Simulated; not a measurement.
## Computing U for V in VCl2O monolayer

Linear response gives U from how a shell's filling answers a small shift of its potential. The runs below do this for VCl2O monolayer.

Program: an electronic-structure code. Level of theory: functionals named at each step; plane waves, U on orthogonalised atomic orbitals unless named otherwise, collinear spin, no spin–orbit coupling. Results are calculated unless marked as measured.

Report form: the programs' logs are mostly left out.

In doubt: warnings of the run leave room for a lower electronic state (step 8), so energies may not be the lowest and differences between runs may mislead.

### 1. Set-up

The cell holds 4 atoms: 1 V, 2 Cl and 1 O. Cell: a = 3.740 Å, b = 3.503 Å, c = 18.310 Å, α = 90.0°, β = 90.0°, γ = 90.0°. It derives from VCl2O. one layer cut from the bulk crystal, unrelaxed, 15 A of vacuum. Vacuum lies along c.

The cell comes from a database of computed structures, and need not be the one that the compound takes in experiment.

### 2. The reference order

The response depends on the magnetic state, so a state is chosen first, with a typed U.

3 starts were run under PBEsol with U = 3.14 eV on V d, ortho-atomic projectors; the lowest per atom is taken, and its run is shown. Energies are taken at zero occupation width.

input.yaml reads:

```yaml
crystal:
  lattice:
    - [3.73957, 0.0, 0.0]
    - [0.0, 3.50306, 0.0]
    - [0.0, 0.0, 18.309677]
  atoms:
    - { symbol: V, position: [0.062003, 0.0, 0.5], spin: 2.0 }
    - { symbol: Cl, position: [0.004547, 0.5, 0.409619] }
    - { symbol: Cl, position: [0.004547, 0.5, 0.590381] }
    - { symbol: O, position: [0.513588, 0.0, 0.5] }
magnetization:
  spin_polarized: true
kpoints:
  mp_grid: { grid: [7, 7, 1] }
hamiltonian:
  xc: pbesol
  hubbard:
    sites: [{ species: V, l: d, u_eff: 3.14 }]
    projectors: ortho-atomic
scf:
  occupations: { method: fermi_dirac, width: 0.05 }
output:
  eigenvalues: true
```

Command:

```sh
> dft run input.yaml --threads 4 --pin off --max-ram 8192MiB --backend cpu --events-out ev --progress --plain --runs-dir out
```

The job ended after 7.1 s (4 threads of Arm Neoverse V1, shared host; peak memory 0.56 GiB; 27 s of CPU time).

| start | atoms | final state | energy (meV an atom) |
| --- | --- | --- | --- |
| parallel + | 4 | ferromagnetic | 0.0 |
| compensated q=(1/2,1/2,0) +− | 8 | antiferromagnetic | 1.3 |
| compensated q=(1/2,0,0) +− | 8 | antiferromagnetic | 1.4 |

Spin moment in the sphere by atom:

| atom | spin moment in the sphere (μB) |
| --- | --- |
| V1 | 0.819 |
| Cl2 | -0.034 |
| Cl3 | -0.034 |
| O4 | -0.158 |

Spin density of the compensated q=(1/2,1/2,0) +− start:

Spin density in the ca plane at fractional y = 0.000, with atoms of V and O within 0.2 Å of it.

Values in units of 1e-1 e/Å³, 9 rows by 16 columns, each cell a mean:
```
 0.0  0.0  0.0  0.0  0.0  0.0  0.0  0.6  0.7  0.1  0.0  0.0  0.0  0.0  0.0  0.0
 0.0  0.0  0.0  0.0  0.0  0.0  0.0  0.3  0.3  0.0  0.0  0.0  0.0  0.0  0.0  0.0
 0.0  0.0  0.0  0.0  0.0  0.0  0.0  0.3  0.5  0.0  0.0  0.0  0.0  0.0  0.0  0.0
 0.0  0.0  0.0  0.0  0.0  0.0 -0.1 -2.2 -2.8 -0.2  0.0  0.0  0.0  0.0  0.0  0.0
 0.0  0.0  0.0  0.0  0.0  0.0 -0.1 -3.6 -4.7 -0.2  0.0  0.0  0.0  0.0  0.0  0.0
 0.0  0.0  0.0  0.0  0.0  0.0  0.0 -0.1 -0.1  0.0  0.0  0.0  0.0  0.0  0.0  0.0
 0.0  0.0  0.0  0.0  0.0  0.0  0.0 -0.5 -0.7  0.0  0.0  0.0  0.0  0.0  0.0  0.0
 0.0  0.0  0.0  0.0  0.0  0.0  0.0  0.2  0.2  0.1  0.0  0.0  0.0  0.0  0.0  0.0
 0.0  0.0  0.0  0.0  0.0  0.0  0.1  5.0  6.6  0.2  0.0  0.0  0.0  0.0  0.0  0.0
```
Columns run along c (18.3 Å), rows up along a (7.5 Å). Atoms in or near the plane, at fractional coordinates: V at (0.50, 0.03), V at (0.50, 0.53), O at (0.50, 0.26), O at (0.50, 0.76).

### 3. PBE, q-mesh 2×2×1, strain in the plane to area × 0.92

A change of volume alters both the overlap and the screening, so U need not stay put.

The cell differs from that of the last finished run.

input.yaml reads:

```yaml
crystal:
  lattice:
    - [3.5868695379, 0.0, 0.0]
    - [0.0, 3.3600171152, 0.0]
    - [0.0, 0.0, 18.309677]
  atoms:
    - { symbol: V, position: [0.062003, 0.0, 0.5], spin: 0.9 }
    - { symbol: Cl, position: [0.004547, 0.5, 0.409619] }
    - { symbol: Cl, position: [0.004547, 0.5, 0.590381] }
    - { symbol: O, position: [0.513588, 0.0, 0.5] }
magnetization:
  spin_polarized: true
kpoints:
  mp_grid: { grid: [6, 6, 1] }
hamiltonian:
  xc: pbe
  hubbard:
    sites: [{ species: V, l: d, u_eff: linear-response }]
    projectors: ortho-atomic
    lr: { qmesh: [2, 2, 1] }
scf:
  occupations: { method: fermi_dirac, width: 0.05 }
output:
  eigenvalues: true
```

It took 43 s on 4 threads; peak memory 0.8 GiB; 2.8 min of CPU time.

The response of each shell:

| site | electrons | χ₀ (1/eV) | χ (1/eV) | U (eV) |
| --- | --- | --- | --- | --- |
| V1 | 3.467 | -0.5934 | -0.1428 | 5.31 |

For V1 the on-site elements alone give 1/χ₀ − 1/χ = 5.32 eV, the inverses of the full matrices 5.30 eV, and the program reports 5.31 eV. The state, moments and gap printed next belong to the closing SCF at this U.

This step gave:

- magnetization: 1 μB
- final state: ferromagnetic
- largest moment: 0.769 μB

U on V is 5.31 eV.

### 4. PBE, q-mesh 2×2×1, from U = 4.5 eV

The response is now measured on a state that already has a U. Where the value that comes out equals the one put in, U is self-consistent.

input.yaml, the sections that differ from step 3:

```yaml
crystal:
  lattice:
    - [3.73957, 0.0, 0.0]
    - [0.0, 3.50306, 0.0]
    - [0.0, 0.0, 18.309677]
  atoms:
    - { symbol: V, position: [0.062003, 0.0, 0.5], spin: 0.9 }
    - { symbol: Cl, position: [0.004547, 0.5, 0.409619] }
    - { symbol: Cl, position: [0.004547, 0.5, 0.590381] }
    - { symbol: O, position: [0.513588, 0.0, 0.5] }
hamiltonian:
  xc: pbe
  hubbard:
    sites: [{ species: V, l: d, u_eff: linear-response, starting_u: 4.5 }]
    projectors: ortho-atomic
    lr: { qmesh: [2, 2, 1] }
# magnetization, kpoints, scf, output: as in step 3
```

Run time: 47 s. Hardware: 4 threads; peak memory 0.77 GiB; 3 min of CPU time.

Bare and screened response, and U:

| site | electrons | χ₀ (1/eV) | χ (1/eV) | U (eV) |
| --- | --- | --- | --- | --- |
| V1 | 3.258 | -0.5330 | -0.1387 | 5.33 |

For V1 the on-site elements alone give 1/χ₀ − 1/χ = 5.33 eV, the inverses of the full matrices 5.34 eV, and the program reports 5.33 eV, after an interpolation towards a dense mesh that it makes on unshifted meshes and on single cells of several shells. The state, moments and gap printed next belong to the closing SCF at this U.

Numbers from this step:

| Quantity | Value |
| --- | --- |
| magnetization | 1 μB |
| final state | ferromagnetic |
| largest moment | 0.9 μB |

U on V is 5.33 eV. No earlier run differs from this one in a single respect, so no shift is read off.

### 5. PBE, q-mesh 2×2×1, 0.25 holes a magnetic atom

Added charge changes the screening, and the filling of the shell where it goes there.

input.yaml, the sections that differ from step 4:

```yaml
total_charge: 0.25
hamiltonian:
  xc: pbe
  hubbard:
    sites: [{ species: V, l: d, u_eff: linear-response }]
    projectors: ortho-atomic
    lr: { qmesh: [2, 2, 1] }
scf:
  occupations: { method: fermi_dirac, width: 0.1 }
# crystal, magnetization, kpoints, output: as in step 4
```

Run time: 65 s. Hardware: 4 threads; peak memory 0.84 GiB; 4.2 min of CPU time.

The response of each shell:

| site | electrons | χ₀ (1/eV) | χ (1/eV) | U (eV) |
| --- | --- | --- | --- | --- |
| V1 | 3.375 | -1.424 | -0.1515 | 5.86 |

For V1 the on-site elements alone give 1/χ₀ − 1/χ = 5.90 eV, the inverses of the full matrices 5.77 eV, and the program reports 5.86 eV, after an interpolation towards a dense mesh that it makes on unshifted meshes and on single cells of several shells. The state, moments and gap printed next belong to the closing SCF at this U.

Read from the output:

```
magnetization  : 0.806 μB
final state    : ferromagnetic
largest moment : 0.924 μB
```

U on V is 5.86 eV. No earlier run differs from this one in a single respect, so no shift is read off.

### 6. PBE, q-mesh 2×2×1

A mesh of wavevectors stands for a supercell in which the shifted site is farther from its images.

Edit input.yaml of step 5 so:

```diff
@@ -12,3 +12,2 @@
   spin_polarized: true
-total_charge: 0.25
 kpoints:
@@ -22,3 +21,3 @@
 scf:
-  occupations: { method: fermi_dirac, width: 0.1 }
+  occupations: { method: fermi_dirac, width: 0.05 }
 output:
```

Run time: 48 s. Hardware: 4 threads; peak memory 0.84 GiB; 3.1 min of CPU time.

Bare and screened response, and U:

| site | electrons | χ₀ (1/eV) | χ (1/eV) | U (eV) |
| --- | --- | --- | --- | --- |
| V1 | 3.411 | -0.6152 | -0.1436 | 5.34 |

For V1 the on-site elements alone give 1/χ₀ − 1/χ = 5.34 eV, the inverses of the full matrices 5.34 eV, and the program reports 5.34 eV. The state, moments and gap printed next belong to the closing SCF at this U.

Read from the output:

```yaml
magnetization: 1 μB
final_state: ferromagnetic
largest_moment: 0.9 μB
```

U on V is 5.34 eV here against 5.33 eV (+0.1 %) in the run that differs in the starting U alone (PBE, q-mesh 2×2×1, from U = 4.5 eV), at 1.0 times its CPU time.

### 7. PBE, q-mesh 2×2×1, strain in the plane to area × 1.08

The cell differs from that of the last finished run.

Edit input.yaml of step 6 so:

```diff
@@ -2,4 +2,4 @@
   lattice:
-    - [3.73957, 0.0, 0.0]
-    - [0.0, 3.50306, 0.0]
+    - [3.8862751431, 0.0, 0.0]
+    - [0.0, 3.6404867412, 0.0]
     - [0.0, 0.0, 18.309677]
```

Run time: 66 s. Hardware: 4 threads; peak memory 0.89 GiB; 4.3 min of CPU time.

Site by site:

| site | electrons | χ₀ (1/eV) | χ (1/eV) | U (eV) |
| --- | --- | --- | --- | --- |
| V1 | 3.368 | -0.6764 | -0.1450 | 5.42 |

For V1 the on-site elements alone give 1/χ₀ − 1/χ = 5.42 eV, the inverses of the full matrices 5.42 eV, and the program reports 5.42 eV. The state, moments and gap printed next belong to the closing SCF at this U.

Numbers from this step:

```
magnetization  : 1 μB
final state    : ferromagnetic
largest moment : 1.109 μB
```

U on V is 5.42 eV here against 5.34 eV (+2 %) in the run that differs in the volume alone (PBE, q-mesh 2×2×1), at 1.4 times its CPU time.

### 8. PBE, q-mesh 2×2×1, 0.25 electrons a magnetic atom

input.yaml, the sections that differ from step 7:

```yaml
crystal:
  lattice:
    - [3.73957, 0.0, 0.0]
    - [0.0, 3.50306, 0.0]
    - [0.0, 0.0, 18.309677]
  atoms:
    - { symbol: V, position: [0.062003, 0.0, 0.5], spin: 0.9 }
    - { symbol: Cl, position: [0.004547, 0.5, 0.409619] }
    - { symbol: Cl, position: [0.004547, 0.5, 0.590381] }
    - { symbol: O, position: [0.513588, 0.0, 0.5] }
total_charge: -0.25
scf:
  occupations: { method: fermi_dirac, width: 0.1 }
# magnetization, kpoints, hamiltonian, output: as in step 7
```

Wall time 1.8 min (4 threads); peak memory 0.87 GiB; 7 min of CPU time.

Site by site:

| site | electrons | χ₀ (1/eV) | χ (1/eV) | U (eV) |
| --- | --- | --- | --- | --- |
| V1 | 3.460 | -0.7313 | -0.1458 | 5.46 |

For V1 the on-site elements alone give 1/χ₀ − 1/χ = 5.49 eV, the inverses of the full matrices 5.41 eV, and the program reports 5.46 eV, after an interpolation towards a dense mesh that it makes on unshifted meshes and on single cells of several shells. The state, moments and gap printed next belong to the closing SCF at this U.

Read from the output:

- magnetization: 1.25 μB
- final state: ferromagnetic
- largest moment: 1.1 μB

U on V is 5.46 eV here against 5.86 eV (-7 %) in the run that differs in the filling alone (PBE, q-mesh 2×2×1, 0.25 holes a magnetic atom), at 1.7 times its CPU time.

### 9. PBE, q-mesh 2×2×1, strain in the plane to area × 0.96

The cell differs from that of the last finished run.

input.yaml, the sections that differ from step 8:

```yaml
crystal:
  lattice:
    - [3.664015343, 0.0, 0.0]
    - [0.0, 3.4322838153, 0.0]
    - [0.0, 0.0, 18.309677]
  atoms:
    - { symbol: V, position: [0.062003, 0.0, 0.5], spin: 0.9 }
    - { symbol: Cl, position: [0.004547, 0.5, 0.409619] }
    - { symbol: Cl, position: [0.004547, 0.5, 0.590381] }
    - { symbol: O, position: [0.513588, 0.0, 0.5] }
scf:
  occupations: { method: fermi_dirac, width: 0.05 }
# magnetization, kpoints, hamiltonian, output: as in step 8
# total_charge: removed
```

Run time: 48 s. Hardware: 4 threads; peak memory 0.82 GiB.

The response of each shell:

| site | electrons | χ₀ (1/eV) | χ (1/eV) | U (eV) |
| --- | --- | --- | --- | --- |
| V1 | 3.437 | -0.5944 | -0.1430 | 5.31 |

For V1 the on-site elements alone give 1/χ₀ − 1/χ = 5.31 eV, the inverses of the full matrices 5.31 eV, and the program reports 5.31 eV. The state, moments and gap printed next belong to the closing SCF at this U.

Read from the output:

| Item | Value |
| --- | --- |
| magnetization | 1 μB |
| final state | ferromagnetic |
| largest moment | 0.827 μB |

U on V is 5.31 eV here against 5.42 eV (-2 %) in the run that differs in the volume alone (PBE, q-mesh 2×2×1, strain in the plane to area × 1.08), at 0.72 times its CPU time.

### 10. PBE, q-mesh 2×2×1, from U = 1.5 eV

input.yaml, the sections that differ from step 9:

```yaml
crystal:
  lattice:
    - [3.73957, 0.0, 0.0]
    - [0.0, 3.50306, 0.0]
    - [0.0, 0.0, 18.309677]
  atoms:
    - { symbol: V, position: [0.062003, 0.0, 0.5], spin: 0.9 }
    - { symbol: Cl, position: [0.004547, 0.5, 0.409619] }
    - { symbol: Cl, position: [0.004547, 0.5, 0.590381] }
    - { symbol: O, position: [0.513588, 0.0, 0.5] }
hamiltonian:
  xc: pbe
  hubbard:
    sites: [{ species: V, l: d, u_eff: linear-response, starting_u: 1.5 }]
    projectors: ortho-atomic
    lr: { qmesh: [2, 2, 1] }
# magnetization, kpoints, scf, output: as in step 9
```

Wall time 45 s (4 threads); peak memory 0.78 GiB.

Bare and screened response, and U:

| site | electrons | χ₀ (1/eV) | χ (1/eV) | U (eV) |
| --- | --- | --- | --- | --- |
| V1 | 3.360 | -0.5656 | -0.1414 | 5.31 |

For V1 the on-site elements alone give 1/χ₀ − 1/χ = 5.30 eV, the inverses of the full matrices 5.31 eV, and the program reports 5.31 eV. The state, moments and gap printed next belong to the closing SCF at this U.

This step gave:

| Quantity | Value |
| --- | --- |
| magnetization | 1 μB |
| final state | ferromagnetic |
| largest moment | 0.898 μB |

U on V is 5.31 eV here against 5.34 eV (-0.6 %) in the run that differs in the starting U alone (PBE, q-mesh 2×2×1), at 0.93 times its CPU time.

### 11. PBEsol, q-mesh 2×2×1

U mends what the functional lacks, so it depends on the functional.

Edit input.yaml of step 10 so:

```diff
@@ -15,5 +15,5 @@
 hamiltonian:
-  xc: pbe
+  xc: pbesol
   hubbard:
-    sites: [{ species: V, l: d, u_eff: linear-response, starting_u: 1.5 }]
+    sites: [{ species: V, l: d, u_eff: linear-response }]
     projectors: ortho-atomic
```

The job ended after 49 s (4 threads; peak memory 0.84 GiB; 3.2 min of CPU time).

Site by site:

| site | electrons | χ₀ (1/eV) | χ (1/eV) | U (eV) |
| --- | --- | --- | --- | --- |
| V1 | 3.430 | -0.6686 | -0.1452 | 5.39 |

For V1 the on-site elements alone give 1/χ₀ − 1/χ = 5.39 eV, the inverses of the full matrices 5.38 eV, and the program reports 5.39 eV, after an interpolation towards a dense mesh that it makes on unshifted meshes and on single cells of several shells. The state, moments and gap printed next belong to the closing SCF at this U.

Read from the output:

* magnetization: 1 μB
* final state: ferromagnetic
* largest moment: 0.907 μB

U on V is 5.39 eV here against 5.34 eV (+0.9 %) in the run that differs in the functional alone (PBE, q-mesh 2×2×1), at 1.0 times its CPU time.

### 12. PBE, q-mesh 2×2×1, strain in the plane to area × 1.04

The cell differs from that of the last finished run.

Edit input.yaml of step 11 so:

```diff
@@ -2,4 +2,4 @@
   lattice:
-    - [3.73957, 0.0, 0.0]
-    - [0.0, 3.50306, 0.0]
+    - [3.8136280805, 0.0, 0.0]
+    - [0.0, 3.5724342595, 0.0]
     - [0.0, 0.0, 18.309677]
@@ -15,3 +15,3 @@
 hamiltonian:
-  xc: pbesol
+  xc: pbe
   hubbard:
```

Elapsed: 61 s, on 4 threads; peak memory 0.86 GiB; 3.9 min of CPU time.

Bare and screened response, and U:

| site | electrons | χ₀ (1/eV) | χ (1/eV) | U (eV) |
| --- | --- | --- | --- | --- |
| V1 | 3.388 | -0.6438 | -0.1443 | 5.38 |

For V1 the on-site elements alone give 1/χ₀ − 1/χ = 5.38 eV, the inverses of the full matrices 5.38 eV, and the program reports 5.38 eV. The state, moments and gap printed next belong to the closing SCF at this U.

Numbers from this step:

```yaml
magnetization: 1 μB
final_state: ferromagnetic
largest_moment: 0.993 μB
```

U on V is 5.38 eV here against 5.31 eV (+1 %) in the run that differs in the volume alone (PBE, q-mesh 2×2×1, strain in the plane to area × 0.96), at 1.3 times its CPU time.

(Part 1 of 2 ends here.)

[Logs and program files are shortened in this print: banners, set-up blocks, solver, clock and traceback lines can be left out without a mark of their own.]

[Logs are printed without paths, hosts, clocks, repeated set-up lines and the standing remarks that a program may print on its own settings, such as how far it seeks lower states.]

[Hosts, paths, dates, database ids (printed as entryN), source tags and the programs' standing remarks are cut or masked in the printed files.]

[Where a cell is said to come from a database of computed structures, the database is the Materials Project.]
